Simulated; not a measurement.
Entries from a set of simulations; values are calculated unless marked as measured.

```
The energy per atom of Li (bcc)
1.0
    -1.71505    1.71505    1.71505
     1.71505   -1.71505    1.71505
     1.71505    1.71505   -1.71505
Li
1
Direct
  0.00000 0.00000 0.00000
# method: plane-wave PAW DFT, PBEsol; relaxation of a reference phase for chemical potentials; PAW set soft_1
# program: unnamed code
# settings: cutoff 420 eV, 15×15×15 k-mesh, smearing width 0.05 eV, PAW set soft 1
# cost: 1 run, 1.2 s in all on 4 threads of Arm Neoverse V1, shared host (the runs of this entry)
# volume per atom, start and end: 21.61 and 20.18 Å³
# cell vectors at the end, lengths: 2.971, 2.971, 2.971 Å
```

[Logs are printed without paths, hosts, clocks, repeated set-up lines and the standing remarks that a program may print on its own settings, such as how far it seeks lower states.]

[Hosts, paths, dates, database ids (printed as entryN), source tags and the programs' standing remarks are cut or masked in the printed files.]
